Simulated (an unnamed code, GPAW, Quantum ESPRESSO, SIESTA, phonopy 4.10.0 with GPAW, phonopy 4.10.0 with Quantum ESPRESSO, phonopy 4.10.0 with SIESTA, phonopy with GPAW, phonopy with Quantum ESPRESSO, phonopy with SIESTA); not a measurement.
## GaN (P6_3mc): zone-centre modes from displaced atoms

Wanted: relaxed cell and Γ modes of GaN (P6_3mc), from more than one program.

Program: Quantum ESPRESSO 7.5. Level of theory: DFT LDA, scalar-relativistic, plane waves, JTH PAW pseudopotentials (first level). Results are calculated unless marked as measured.

The database entry behind the starting cell differs from later determinations by our own check (about 0.3 % short, ideal inner coordinate), so it need not match the best structure at ambient conditions.

### 1. The starting structure

It takes space group P6_3mc (No. 186, hexagonal). The conventional cell has a = 3.180 Å, b = 3.180 Å, c = 5.166 Å, α = 90.00°, β = 90.00°, γ = 120.00°. Nearest to Ga lie 4 N at 1.94 to 1.95 Å. N has 4 Ga at 1.94 to 1.95 Å nearest. Farther neighbours and most contacts between anions are not listed.

### 2. A first look

A cheap run with smearing and empty bands tells whether the crystal has a gap, which sets the smearing width and the k meshes later on.

This step: DFT LDA, scalar-relativistic, plane waves, PAW; PAW set soft_1 (unnamed code).

Input file input.yaml:

```yaml
crystal:
  lattice:
    - [3.18, 0.0, 0.0]
    - [-1.59, 2.753960784, 0.0]
    - [0.0, 0.0, 5.166]
  atoms:
    - { symbol: Ga, position: [0.3333333333, 0.6666666667, 0.0] }
    - { symbol: Ga, position: [0.6666666667, 0.3333333333, 0.5] }
    - { symbol: "N", position: [0.3333333333, 0.6666666667, 0.375] }
    - { symbol: "N", position: [0.6666666667, 0.3333333333, 0.875] }
kpoints:
  mp_grid: { grid: [6, 6, 4] }
hamiltonian:
  xc: lda
  pseudopotentials: { kind: paw, paw: { folder: soft_1 }, xc_functional: pbe }
scf:
  occupations: { method: gaussian, width: 0.1 }
output:
  forces: true
  stress: true
  eigenvalues: true
```

On the command line:

```bash
$ dft run input.yaml --threads 4 --pin off --max-ram 9216MiB --backend cpu --events-out ev --progress --plain --runs-dir out
```

Then come: relaxing the cell, Quantum ESPRESSO LDA; forces on displaced atoms, Quantum ESPRESSO LDA (own cell); from forces to phonons, Quantum ESPRESSO LDA (own cell); relaxing the cell, GPAW LDA; forces on displaced atoms, GPAW LDA (own cell); from forces to phonons, GPAW LDA (own cell); side by side: Quantum ESPRESSO LDA JTH PAW 50 (own cell) and GPAW LDA 650 (own cell); the level's own cell, SIESTA LDA DZP; displaced cells, SIESTA LDA DZP (own cell); from forces to phonons, SIESTA LDA DZP (own cell); the two compared: Quantum ESPRESSO LDA JTH PAW 50 (own cell) and SIESTA LDA DZP (own cell); the ladder. Settings of the main run: X LDA, P JTH PAW, cutoff 50 Ry, smearing width 0.002 Ry, 9×9×6 k-mesh, own relaxed cell on, 1×1×1 supercell, displacement 0.02 Å, n displaced cells 4.

Q: Predict the highest and lowest optical mode, Quantum ESPRESSO LDA JTH PAW 50 (own cell).

With Quantum ESPRESSO LDA the optical modes of GaN at the zone centre run from 139 to 700 cm⁻¹, so it is stable at Γ. Without the LO-TO term the highest polar mode is the transverse one. Each in its own relaxed cell, SIESTA LDA DZP misses Quantum ESPRESSO LDA JTH PAW 50 by 0.93 %, and GPAW LDA 650, the farthest, misses it by 4.3 % of its highest frequency (root mean square). GPAW LDA 650 (own cell) and SIESTA LDA DZP (own cell) stand 3.6 % apart by the same measure.

| Item | Value |
| --- | --- |
| highest and lowest optical mode, Quantum ESPRESSO LDA JTH PAW 50 (own cell) | 700 and 140 cm⁻¹ |
| highest and lowest optical mode, GPAW LDA 650 (own cell) | 724 and 137 cm⁻¹ |
| highest and lowest optical mode, SIESTA LDA DZP (own cell) | 695 and 136 cm⁻¹ |
| highest optical zone-centre mode (no LO-TO term) (first level) | 699.6 cm⁻¹ |

Where modes are paired by rank, a crossing of modes can hide larger changes than these shares show. No row of the table has an imaginary mode at the zone centre; other wavevectors were not solved. No LO-TO term was added to the displaced-cell results, so polar modes near Γ lack their splitting. These are harmonic frequencies at zero temperature: anharmonic shifts and linewidths and thermal expansion are left out. The unnamed code's run uses PAW files made for PBE under another functional.

Wall times in the study that this comes from, which may hold more runs than are used here (LDA, GaN, 4 atoms), on shared hosts:

| program | run | k-mesh | cutoff | basis | supercell | hardware | wall time |
| --- | --- | --- | --- | --- | --- | --- | --- |
| unnamed code | SCF | 6×6×4 | 420 eV | – | – | 4 threads of Arm Neoverse V2 | 1.3 s |

[Host names and launcher messages were left out of these logs when they were recorded.]

[Logs are printed without paths, hosts, clocks, repeated set-up lines and the standing remarks that a program may print on its own settings, such as how far it seeks lower states.]

[Hosts, paths, dates, database ids (printed as entryN), source tags and the programs' standing remarks are cut or masked in the printed files.]
